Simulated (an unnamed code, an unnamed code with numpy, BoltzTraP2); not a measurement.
# Strain and the band edges of CrAgS2, part 2 of 2

Aim: how do the band edges of CrAgS2 move and split under small strains?

unnamed code; DFT PBEsol, scalar-relativistic, plane waves, PAW.

So far. Step 5 (Strained cell: uniform, -0.5 %): The pressure is -2.20 GPa.

The database entry behind the starting cell differs from later determinations by our own check (c about 0.3 % short), so it need not match the best structure at ambient conditions.

## Step 8: Strained cell: along z, +0.5 %

A stretch along z gives the potentials and stresses for that axis.

The cell differs from the one that the last finished run ended in (a 7.117 → 7.152 Å, b 7.117 → 7.152 Å, c 7.119 → 7.152 Å).

input.yaml

```yaml
crystal:
  lattice:
    - [1.7486999286, 1.0096122079, 6.8611350248]
    - [-1.7486999286, 1.0096122079, 6.8611350248]
    - [0.0, -2.0192249157, 6.8611349505]
  atoms:
    - { symbol: Cr, position: [0.9991690172, -0.0008309828, -0.0008309828], spin: 2.9 }
    - { symbol: Ag, position: [0.8456963876, 0.8456963876, 0.8456963876] }
    - { symbol: S, position: [0.7269089691, 0.7269089691, 0.7269089691] }
    - { symbol: S, position: [0.2668256262, 0.2668256262, 0.2668256262] }
kpoints:
  mp_grid: { grid: [9, 9, 9] }
hamiltonian:
  xc: pbesol
scf:
  occupations: { method: gaussian, width: 0.01 }
  n_extra_bands: 7
output:
  forces: true
  stress: true
  eigenvalues: true
  populations: true
  eigenstates:
    kpoints:
      - [-0.249284899, 0.341407955, 0.341407955]
      - [0.341407955, -0.249284899, 0.341407955]
      - [0.341407955, 0.341407955, -0.249284899]
      - [0.0, 0.5, 0.5]
      - [0.5, 0.0, 0.5]
      - [0.5, 0.5, 0.0]
      - [-0.200821709, -0.200821709, -0.480354393]
      - [-0.200821709, -0.480354393, -0.200821709]
      - [-0.480354393, -0.200821709, -0.200821709]
      - [0.0, -0.173294225, 0.173294225]
      - [-0.173294225, 0.0, 0.173294225]
      - [-0.173294225, 0.173294225, 0.0]
  write_potential: true
  volumetric_format: npy
magnetization:
  spin_polarized: true
relax:
  adjacent_minimum: "off"
  f_tol: 0.002
  max_steps: 30
```

On the command line:

```sh
$ dft run input.yaml --threads 2 --pin off --max-ram 5120MiB --backend cpu --events-out ev --progress --plain --runs-dir out
```

Numbers of over 12 decimals in the logs are rounded to 6 here.

The log of the run:

```text
[...]
Crystal: 4 atoms, lattice volume = 72.680 Å³
Basis set: ecut = 420 eV, 1415 PW (Γ), FFT grids on a1−a2, a2, −a2+a3, exchange–correlation on 48×96×48 points (8 copies of the dense FFT grid, shifted against one another)
Bands: 30, of which v1, the nominal top of the filled ones, is band 23 counted from 1 (22 counted from 0)
[...]
- { symbol: Ag, position: [0.845506, 0.845506, 0.845506] }
    - { symbol: S, position: [0.726877, 0.726877, 0.726877] }
    - { symbol: S, position: [0.267004, 0.267004, 0.267004] }
--- Löwdin populations: 4 sites ---
  site symbol       q [e]    m [muB]
     0     Cr     13.3546     3.0170
     1     Ag     18.4866     0.0360
     2      S      6.3843    -0.0873
     3      S      6.5191    -0.0130
  spilling = 0.005676 (of n_electrons = 45.000000)
[key lines of the parts left out:]
SCF converged after 4 iterations
Magnetization: 3.0000 μB (24.0000 up, 21.0000 down)
Free energy (F): -12643.062325 eV
Fermi energy:    10.390652 eV
P = ⅓ Tr σ = -3.8370 GPa (-38.370 kbar)
```

It took 47 s on 2 threads of Intel Xeon 6975P-C (Granite Rapids), shared host; peak memory 0.6 GiB.

From the run's Fermi level; bands 1 to 45 are filled; both spin channels merged, filled and empty levels each in order. Levels at the listed points:

```tsv
k1	k2	k3	band 43 (eV)	band 44 (eV)	band 45 (eV)	band 46 (eV)	band 47 (eV)	band 48 (eV)
-0.2493	0.3414	0.3414	-1.529	-0.9345	-0.7547	0.3088	1.024	1.865
0.3414	-0.2493	0.3414	-1.529	-0.9345	-0.7547	0.3088	1.024	1.865
0.3414	0.3414	-0.2493	-1.529	-0.9345	-0.7547	0.3088	1.024	1.865
0	0.5	0.5	-1.436	-1.047	-0.8798	0.3176	1.857	1.925
0.5	0	0.5	-1.436	-1.047	-0.8798	0.3176	1.857	1.925
0.5	0.5	0	-1.436	-1.047	-0.8798	0.3176	1.857	1.925
-0.2008	-0.2008	-0.4804	-1.405	-0.5314	-0.429	0.3476	0.5143	1.553
-0.2008	-0.4804	-0.2008	-1.405	-0.5314	-0.429	0.3476	0.5143	1.553
-0.4804	-0.2008	-0.2008	-1.405	-0.5314	-0.429	0.3476	0.5143	1.553
0	-0.1733	0.1733	-1.116	-0.8441	-0.2911	0.7308	1.105	1.495
-0.1733	0	0.1733	-1.116	-0.8441	-0.2911	0.7308	1.105	1.495
-0.1733	0.1733	0	-1.116	-0.8441	-0.2911	0.7308	1.105	1.495
```

## Step 9: Strained cell: along z, -0.5 %

The same strain reversed: the difference of the two runs gives the linear term.

The cell differs from the one that the last finished run ended in (a 7.152 → 7.087 Å, b 7.152 → 7.087 Å, c 7.152 → 7.087 Å, α 28.3 → 28.6°, β 28.3 → 28.6°, γ 28.3 → 28.6°).

input.yaml: that of step 8 with these lines changed.

```diff
@@ -2,5 +2,5 @@
   lattice:
-    - [1.7486999286, 1.0096122079, 6.8611350248]
-    - [-1.7486999286, 1.0096122079, 6.8611350248]
-    - [0.0, -2.0192249157, 6.8611349505]
+    - [1.7486999286, 1.0096122079, 6.7928650245]
+    - [-1.7486999286, 1.0096122079, 6.7928650245]
+    - [0.0, -2.0192249157, 6.792864951]
   atoms:
```

The log of the run:

```text
[...]
Crystal: 4 atoms, lattice volume = 71.957 Å³
Basis set: ecut = 420 eV, 1415 PW (Γ), FFT grids on a1−a2, a2, −a2+a3, exchange–correlation on 48×96×48 points (8 copies of the dense FFT grid, shifted against one another)
Bands: 30, of which v1, the nominal top of the filled ones, is band 23 counted from 1 (22 counted from 0)
[...]
- { symbol: Ag, position: [0.845885, 0.845885, 0.845885] }
    - { symbol: S, position: [0.726934, 0.726934, 0.726934] }
    - { symbol: S, position: [0.266654, 0.266654, 0.266654] }
--- Löwdin populations: 4 sites ---
  site symbol       q [e]    m [muB]
     0     Cr     13.3606     3.0117
     1     Ag     18.4812     0.0354
     2      S      6.3818    -0.0848
     3      S      6.5175    -0.0097
  spilling = 0.005753 (of n_electrons = 45.000000)
[key lines of the parts left out:]
SCF converged after 4 iterations
Magnetization: 3.0000 μB (24.0000 up, 21.0000 down)
Free energy (F): -12643.084556 eV
Fermi energy:    10.546664 eV
P = ⅓ Tr σ = -2.9390 GPa (-29.390 kbar)
```

Run time: 50 s. Hardware: 2 threads; peak memory 0.68 GiB; 94 s of CPU time.

From the run's Fermi level; bands 1 to 45 are filled; both spin channels merged, filled and empty levels each in order. Levels at the listed points:

```tsv
k1	k2	k3	band 43 (eV)	band 44 (eV)	band 45 (eV)	band 46 (eV)	band 47 (eV)	band 48 (eV)
-0.2493	0.3414	0.3414	-1.52	-0.9421	-0.7559	0.3051	1.058	1.876
0.3414	-0.2493	0.3414	-1.52	-0.9421	-0.7559	0.3051	1.058	1.876
0.3414	0.3414	-0.2493	-1.52	-0.9421	-0.7559	0.3051	1.058	1.876
0	0.5	0.5	-1.422	-1.054	-0.8909	0.3115	1.881	1.909
0.5	0	0.5	-1.422	-1.054	-0.8909	0.3115	1.881	1.909
0.5	0.5	0	-1.422	-1.054	-0.8909	0.3115	1.881	1.909
-0.2008	-0.2008	-0.4804	-1.389	-0.5349	-0.408	0.3802	0.5153	1.589
-0.2008	-0.4804	-0.2008	-1.389	-0.5349	-0.408	0.3802	0.5153	1.589
-0.4804	-0.2008	-0.2008	-1.389	-0.5349	-0.408	0.3802	0.5153	1.589
0	-0.1733	0.1733	-1.082	-0.8409	-0.2783	0.7412	1.12	1.515
-0.1733	0	0.1733	-1.082	-0.8409	-0.2783	0.7412	1.12	1.515
-0.1733	0.1733	0	-1.082	-0.8409	-0.2783	0.7412	1.12	1.515
```

## Step 10: Deformation potentials

Levels of different cells share no zero. Differences between bands need none; single edges are taken against a deep semicore band.

This step: DFT PBEsol, scalar-relativistic, plane waves, PAW (unnamed code with numpy post-processing).

This step gave:

* modulus for uniform scaling (Voigt): 76.9 GPa
* conduction volume potential: -0.562 eV, from the deepest semicore band
* valence volume potential: -4.564 eV, from the deepest semicore band
* longitudinal constants: 112.8, 112.8, 154.7 GPa, along x, y and z of the run's Cartesian frame, ions relaxed
* effective acoustic potentials: 1.84, 4.48 eV, electrons and holes, as the scattering model takes them: the volume part, with a shear part where a uniaxial potential or b and d were obtained; below cubic symmetry the r.m.s. over the strain directions that were run, each counted once
* bulk modulus: 74.1 GPa
* volume deformation potential of the gap: 4.002 eV, dE_gap/dlnV
* pressure coefficient of the gap: -60.8 meV/GPa

Central differences at +-0.005; hydro per unit volume strain; mean over a degenerate set; potential at the nuclei: smooth potential under a Gaussian of 0.2 Å, mean over atoms; neither reference gives absolute potentials. Deformation, by row:

```tsv
strain	band	point	kx (Å⁻¹)	ky (Å⁻¹)	kz (Å⁻¹)	dE/d(strain), from the electrostatic potential at the nuclei (eV)	the same from the deepest semicore band (eV)	lowest branch less the mean (eV)	highest branch less the mean (eV)
hydro	conduction	(-0.75,-0.34,-0.34)	0.735	0.425	0.44	-	-0.562	-	-
hydro	conduction	F	0.898	0.519	-0.307	-	-0.527	-	-
hydro	conduction	(0.2,0.2,0.48)	0	0.58	-0.271	-	-5.43	-	-
hydro	valence	(0,0.17,-0.17)	0.311	-0.539	0	-	-4.564	-	-
xx	conduction	(-0.75,-0.34,-0.34)	0.735	0.425	0.44	-	-0.396	-	-
xx	conduction	(-0.75,-0.34,-0.34)	0	-0.849	0.44	-	1.822	-	-
xx	conduction	F	0.898	0.519	-0.307	-	-0.496	-	-
xx	conduction	F	0	-1.037	-0.307	-	1.836	-	-
xx	conduction	(0.2,0.2,0.48)	0	0.58	-0.271	-	-4.252	-	-
xx	conduction	(0.2,0.2,0.48)	0.502	-0.29	-0.271	-	-5.594	-	-
xx	valence	(0,0.17,-0.17)	0.311	-0.539	0	-	-5.293	-	-
xx	valence	(0,0.17,-0.17)	-0.623	0	0	-	-3.963	-	-
zz	conduction	(-0.75,-0.34,-0.34)	0.735	0.425	0.44	-	-2.365	-	-
zz	conduction	F	0.898	0.519	-0.307	-	-2.133	-	-
zz	conduction	(0.2,0.2,0.48)	0	0.58	-0.271	-	-6.001	-	-
zz	valence	(0,0.17,-0.17)	0.311	-0.539	0	-	-4.019	-	-
```

One per cent more volume, by uniform scaling, moves the gap of 0.59 eV by +40 meV.

## Step 11: Results

* modulus for uniform scaling (Voigt): 76.9 GPa
* conduction volume potential: -0.562 eV, from the deepest semicore band
* valence volume potential: -4.564 eV, from the deepest semicore band
* longitudinal constants: 112.8, 112.8, 154.7 GPa, along x, y and z of the run's Cartesian frame, ions relaxed
* effective acoustic potentials: 1.84, 4.48 eV, electrons and holes, as the scattering model takes them: the volume part, with a shear part where a uniaxial potential or b and d were obtained; below cubic symmetry the r.m.s. over the strain directions that were run, each counted once
* bulk modulus: 74.1 GPa
* volume deformation potential of the gap: 4.002 eV, dE_gap/dlnV
* pressure coefficient of the gap: -60.8 meV/GPa

The gap changes by 4.00 eV per unit of uniform volume strain, and by -61 meV per GPa of hydrostatic pressure. Uniform shrinking of the cell narrows the gap. Pressure strains the axes unevenly, so the pressure coefficient follows from the strain along each axis and is not the volume potential over the bulk modulus. Differences between bands need no reference. Shifts of a single edge depend on the reference, and the one used here is not absolute. Spin–orbit coupling is left out, which can shift and split bands of the heavier elements. The cell is held at the given size, where this functional leaves a pressure of -3.4 GPa; gaps, masses and elastic constants belong to that cell. The cell carries a net moment that comes from the starting order; the ground state may order otherwise, with other bands. Below cubic symmetry pressure strains the axes unequally, so the pressure coefficient is built from the potentials along the axes and differs from −a/B. With a net moment the two band edges can belong to opposite spins, so this gap need not be an optical one.

[Launcher and loader lines and one remark on files are left out of these logs.]

[Logs are printed without paths, hosts, clocks, repeated set-up lines and the standing remarks that a program may print on its own settings, such as how far it seeks lower states.]

[Hosts, paths, dates, database ids (printed as entryN), source tags and the programs' standing remarks are cut or masked in the printed files.]
